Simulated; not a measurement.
## InSe (P-6m2): converging the G0W0 gap

How do accuracy and time trade against each other in G0W0 on InSe (P-6m2)?

Main program and level: unnamed code; G0W0 on LDA, plane waves, PAW; PAW set soft_1.

Most raw output is cut from this account.

### 1. The structure

Symmetry: P-6m2, No. 187, hexagonal system. Conventional cell: a = 4.047 Å, b = 4.047 Å, c = 18.052 Å, α = 90.00°, β = 90.00°, γ = 120.00°. In has 3 Se at 2.65 Å and 1 In at 2.79 Å nearest. Se has 3 In at 2.65 Å nearest. Nearest to Se lie 3 In at 2.65 Å. Farther neighbours and most contacts between anions are not listed.

Structure file:

```cif
data_structure
_symmetry_space_group_name_H-M 'P-6m2'
_symmetry_Int_Tables_number 187
_cell_length_a 4.0473
_cell_length_b 4.0473
_cell_length_c 18.0521
_cell_angle_alpha 90.000
_cell_angle_beta 90.000
_cell_angle_gamma 120.000
_cell_volume 256.09
loop_
_atom_site_label
_atom_site_type_symbol
_atom_site_symmetry_multiplicity
_atom_site_Wyckoff_symbol
_atom_site_fract_x
_atom_site_fract_y
_atom_site_fract_z
_atom_site_occupancy
In1 In 2 g 0.00000 0.00000 0.57739 1
In2 In 2 h 0.33333 0.66667 0.92261 1
Se1 Se 2 i 0.66667 0.33333 0.85300 1
Se2 Se 2 h 0.33333 0.66667 0.64702 1
```

The cell and positions are those that the Materials Project relaxed with its own functionals (PBE, PBE+U or r2SCAN), kept fixed.

### 2. 175 empty bands, screening to 45 eV

G0W0 replaces the xc potential by the self-energy, built once from these orbitals. Only a window of levels is corrected, while the sums run over the empty bands that the input names. This step takes PAW set soft_1 files.

Contents of input.yaml:

```yaml
crystal:
  lattice:
    - [4.0473293151, 0.0, 0.0]
    - [-2.0236646576, 3.5050900044, 0.0]
    - [0.0, 0.0, 18.05206491]
  atoms:
    - { symbol: In, position: [0.0, 0.0, 0.57739368] }
    - { symbol: In, position: [0.0, 0.0, 0.42260632] }
    - { symbol: In, position: [0.33333333, 0.66666667, 0.92260951] }
    - { symbol: In, position: [0.33333333, 0.66666667, 0.07739049] }
    - { symbol: Se, position: [0.66666667, 0.33333333, 0.85300007] }
    - { symbol: Se, position: [0.66666667, 0.33333333, 0.14699993] }
    - { symbol: Se, position: [0.33333333, 0.66666667, 0.64701572] }
    - { symbol: Se, position: [0.33333333, 0.66666667, 0.35298428] }
kpoints:
  mp_grid: { grid: [6, 6, 2] }
hamiltonian:
  xc: lda
  pseudopotentials: { kind: paw, paw: { folder: soft_1 }, xc_functional: pbe }
scf:
  occupations: { method: fixed }
gw:
  n_empty_bands: 175
  ecut_chi: 45
  qp_bands: [v2, c2]
  qp_kpoints: band_edges
  screening: { model: contour_deformation }
```

Started as:

```console
dft run input.yaml --threads 3 --pin off --max-ram 92160MiB --backend cuda --events-out ev --progress --plain --runs-dir out --devices 1 --max-vram 13GiB
```

Elapsed: 26 s, on 1 × NVIDIA H100 80GB HBM3 (shared by 6 runs) with 3 threads of AMD EPYC 7R13 (Zen 3), shared host; peak memory 1.5 GiB.

This step gave:

* bands summed: 233
* RPA ε∞ on this mesh (eigenvalues): 8.236, 8.236, 10.84
* plane waves in the screening matrix: 175
* q-points in the mesh: 72
* G0W0 gap on the mesh: 1.307 eV
* k of the valence top: 0, 0, 0
* k of the conduction bottom: 0, 0, 0
* starting gap on the mesh: 0.4998 eV
* Z at the valence top: 0.7453
* Z at the conduction bottom: 0.7737
* least direct G0W0 gap on the computed points: 1.307 eV

The gap on the mesh goes from 0.50 eV to 1.31 eV, a correction of +0.81 eV. Between the two edge states, bare exchange in place of the xc potential would open the gap by 4.92 eV, and correlation takes back 4.12 eV.

### 3. 496 empty bands, screening to 90 eV

Another rung: the empty bands reach about as high as the screening cutoff, so the two stay in balance.

Changes to input.yaml since step 2:

```diff
@@ -22,4 +22,4 @@
 gw:
-  n_empty_bands: 175
-  ecut_chi: 45
+  n_empty_bands: 496
+  ecut_chi: 90
   qp_bands: [v2, c2]
```

Run time: 76 s. Hardware: 1 × NVIDIA H100 80GB HBM3 (shared by 6 runs) with 3 threads; peak memory 2.6 GiB.

This step gave:

```
bands summed                                 : 554
RPA ε∞ on this mesh (eigenvalues)            : 8.124, 8.124, 10.80
plane waves in the screening matrix          : 501
q-points in the mesh                         : 72
G0W0 gap on the mesh                         : 1.449 eV
k of the valence top                         : 0, 0, 0
k of the conduction bottom                   : 0, 0, 0
starting gap on the mesh                     : 0.4998 eV
Z at the valence top                         : 0.7397
Z at the conduction bottom                   : 0.7703
least direct G0W0 gap on the computed points : 1.449 eV
```

Against the run with 6×6×2 mesh, 175 empty bands, screening to 45 eV, PAW set soft_1 files, the gap moves by +0.14 eV.

### 4. 1068 empty bands, screening to 150 eV

Changes to input.yaml since step 3:

```diff
@@ -22,4 +22,4 @@
 gw:
-  n_empty_bands: 496
-  ecut_chi: 90
+  n_empty_bands: 1068
+  ecut_chi: 150.0
   qp_bands: [v2, c2]
```

Run time: 5.3 min. Hardware: 1 × NVIDIA H100 80GB HBM3 (shared by 6 runs) with 3 threads; peak memory 5.8 GiB; 8.7 min of CPU time.

This step gave:

| Property | Result |
| --- | --- |
| bands summed | 1126 |
| RPA ε∞ on this mesh (eigenvalues) | 8.112, 8.112, 10.80 |
| plane waves in the screening matrix | 1027 |
| G0W0 gap on the mesh | 1.454 eV |
| k of the valence top | 0, 0, 0 |
| k of the conduction bottom | 0, 0, 0 |
| starting gap on the mesh | 0.4998 eV |
| least direct G0W0 gap on the computed points | 1.454 eV |

Against the run with 6×6×2 mesh, 496 empty bands, screening to 90 eV, PAW set soft_1 files, the gap moves by +0.004 eV.

### 5. Changing the k mesh: 6×6×1 mesh, 496 empty bands, screening to 90 eV, PAW set soft_1 files

A second mesh at equal bands and cutoff isolates the sampling error. Bands and cutoff differ from the step before, so it is read against an earlier run that matches them.

Changes to input.yaml since step 4:

```diff
@@ -15,3 +15,3 @@
 kpoints:
-  mp_grid: { grid: [6, 6, 2] }
+  mp_grid: { grid: [6, 6, 1] }
 hamiltonian:
@@ -22,4 +22,4 @@
 gw:
-  n_empty_bands: 1068
-  ecut_chi: 150.0
+  n_empty_bands: 496
+  ecut_chi: 90
   qp_bands: [v2, c2]
```

It took 21 s on 1 × NVIDIA H100 80GB HBM3 (shared by 6 runs) with 3 threads; peak memory 1.8 GiB; 21 s of CPU time.

This step gave:

- bands summed: 554
- RPA ε∞ on this mesh (eigenvalues): 8.436, 8.436, 16.64
- plane waves in the screening matrix: 501
- G0W0 gap on the mesh: 1.187 eV
- k of the valence top: 0, 0, 0
- k of the conduction bottom: 0, 0, 0
- starting gap on the mesh: 0.4983 eV
- least direct G0W0 gap on the computed points: 1.187 eV

Against the run with 6×6×2 mesh, 496 empty bands, screening to 90 eV, PAW set soft_1 files, the gap moves by −0.26 eV.

### 6. Changing the frequency model: 6×6×2 mesh, 496 empty bands, screening to 90 eV, plasmon pole, PAW set soft_1 files

A plasmon pole stands in for the full frequency dependence of the screening; this run shows what that costs in accuracy.

Changes to input.yaml since step 5:

```diff
@@ -15,3 +15,3 @@
 kpoints:
-  mp_grid: { grid: [6, 6, 1] }
+  mp_grid: { grid: [6, 6, 2] }
 hamiltonian:
@@ -26,2 +26,2 @@
   qp_kpoints: band_edges
-  screening: { model: contour_deformation }
+  screening: { model: godby_needs }
```

Run time: 95 s. Hardware: 1 × NVIDIA H100 80GB HBM3 (shared by 6 runs) with 3 threads; peak memory 3.7 GiB.

This step gave:

| Item | Value |
| --- | --- |
| bands summed | 554 |
| plasmon-pole fit frequency | 24.99 eV |
| RPA ε∞ on this mesh (eigenvalues) | 8.124, 8.124, 10.80 |
| plane waves in the screening matrix | 501 |
| G0W0 gap on the mesh | 1.413 eV |
| k of the valence top | 0, 0, 0 |
| k of the conduction bottom | 0, 0, 0 |
| starting gap on the mesh | 0.4998 eV |
| least direct G0W0 gap on the computed points | 1.413 eV |

Against the run with 6×6×2 mesh, 496 empty bands, screening to 90 eV, PAW set soft_1 files, the gap moves by −0.04 eV.

### 7. Changing the files: 6×6×2 mesh, 496 empty bands, screening to 90 eV, hard PAW files

Other atomic data (hard PAW) test the pseudisation: the cutoff goes from 420 to 710 eV and the valence electrons from 116 to 148, which opens shells that were frozen.

This step: G0W0 on LDA, plane waves, PAW.

Changes to input.yaml since step 6:

```diff
@@ -18,3 +18,3 @@
   xc: lda
-  pseudopotentials: { kind: paw, paw: { folder: soft_1 }, xc_functional: pbe }
+  pseudopotentials: { kind: paw, source: dft }
 scf:
@@ -26,2 +26,2 @@
   qp_kpoints: band_edges
-  screening: { model: godby_needs }
+  screening: { model: contour_deformation }
```

Wall time 2.3 min (1 × NVIDIA H100 80GB HBM3 (shared by 6 runs) with 3 threads); peak memory 3.6 GiB.

Numbers from this step:

| Property | Result |
| --- | --- |
| bands summed | 570 |
| RPA ε∞ on this mesh (eigenvalues) | 8.128, 8.128, 10.77 |
| plane waves in the screening matrix | 501 |
| G0W0 gap on the mesh | 1.440 eV |
| k of the valence top | 0, 0, 0 |
| k of the conduction bottom | 0, 0, 0 |
| starting gap on the mesh | 0.5007 eV |
| least direct G0W0 gap on the computed points | 1.440 eV |

Against the run with 6×6×2 mesh, 496 empty bands, screening to 90 eV, PAW set soft_1 files, the gap moves by −0.009 eV.

### 8. Convergence and cost

Times are wall times on 1 × NVIDIA H100 80GB HBM3 (shared by 6 runs) with 3 threads of AMD EPYC 7R13 (Zen 3), shared host, good to a factor of about two.

```tsv
mesh	files	frequency	bands summed	cutoff (eV)	start (eV)	G0W0 (eV)	time	host memory (GiB)
6×6×2	PAW set soft_1	contour deformation	233	45	0.500	1.307	26 s	1.5
6×6×2	PAW set soft_1	contour deformation	554	90	0.500	1.449	76 s	2.6
6×6×2	PAW set soft_1	contour deformation	1126	150	0.500	1.454	5.3 min	5.8
6×6×1	PAW set soft_1	contour deformation	554	90	0.498	1.187	21 s	1.8
6×6×2	PAW set soft_1	plasmon pole	554	90	0.500	1.413	95 s	3.7
6×6×2	hard PAW	contour deformation	570	90	0.501	1.440	2.3 min	3.6
```

How the two edges are built up, in eV (the quasiparticle level is the starting level plus Σx plus Σc less Vxc):

```tsv
run	edge	start	Σx	Σc	Vxc	Z	QP
233 bands	valence top	5.49	-16.27	1.45	-14.91	0.75	5.59
233 bands	conduction bottom	5.99	-10.01	-2.66	-13.58	0.77	6.90
554 bands	valence top	5.49	-16.27	1.09	-14.91	0.74	5.23
554 bands	conduction bottom	5.99	-10.01	-2.89	-13.58	0.77	6.67
1126 bands	valence top	5.49	-16.27	0.78	-14.91	0.74	4.92
1126 bands	conduction bottom	5.99	-10.01	-3.19	-13.58	0.77	6.37
```

### 9. Results

```json
{"233 bands, 45 eV": "1.307 eV", "554 bands, 90 eV": "1.449 eV", "1126 bands, 150 eV": "1.454 eV", "mesh and start": "6×6×2, LDA"}
```

In words: From 233 to 1126 bands the gap moves by +0.15 eV while the time grows 12-fold. Σc changes by −0.67 eV at the valence top and −0.53 eV at the conduction bottom, so the levels themselves move more than the gap between them. On the 6×6×1 mesh in place of 6×6×2 the gap differs by −0.26 eV, of which −0.001 eV is already in the start. The plasmon-pole model gives −0.04 eV against contour deformation, 4 % of the correction, and saved no time in this program. Hard PAW files move the gap by −0.01 eV at equal bands and cutoff, +0.001 eV of it in the start. The many-body steps are scalar-relativistic: spin-orbit coupling is not in them. The program marks a band-edge row as in doubt, so the gap is less sure than its digits.

[Paths, hosts, dates, memory and timing lines, banners, echoed tables and standing remarks are left out of the program output.]

[Logs are printed without paths, hosts, clocks, repeated set-up lines and the standing remarks that a program may print on its own settings, such as how far it seeks lower states.]

[Runs of the session that timed out or met a known fault of the program may be left out.]

[Cells called generated may have been cut or substituted from an entry of the Crystallography Open Database or the Materials Project.]

[Hosts, paths, dates, database ids (printed as entryN), source tags and the programs' standing remarks are cut or masked in the printed files.]
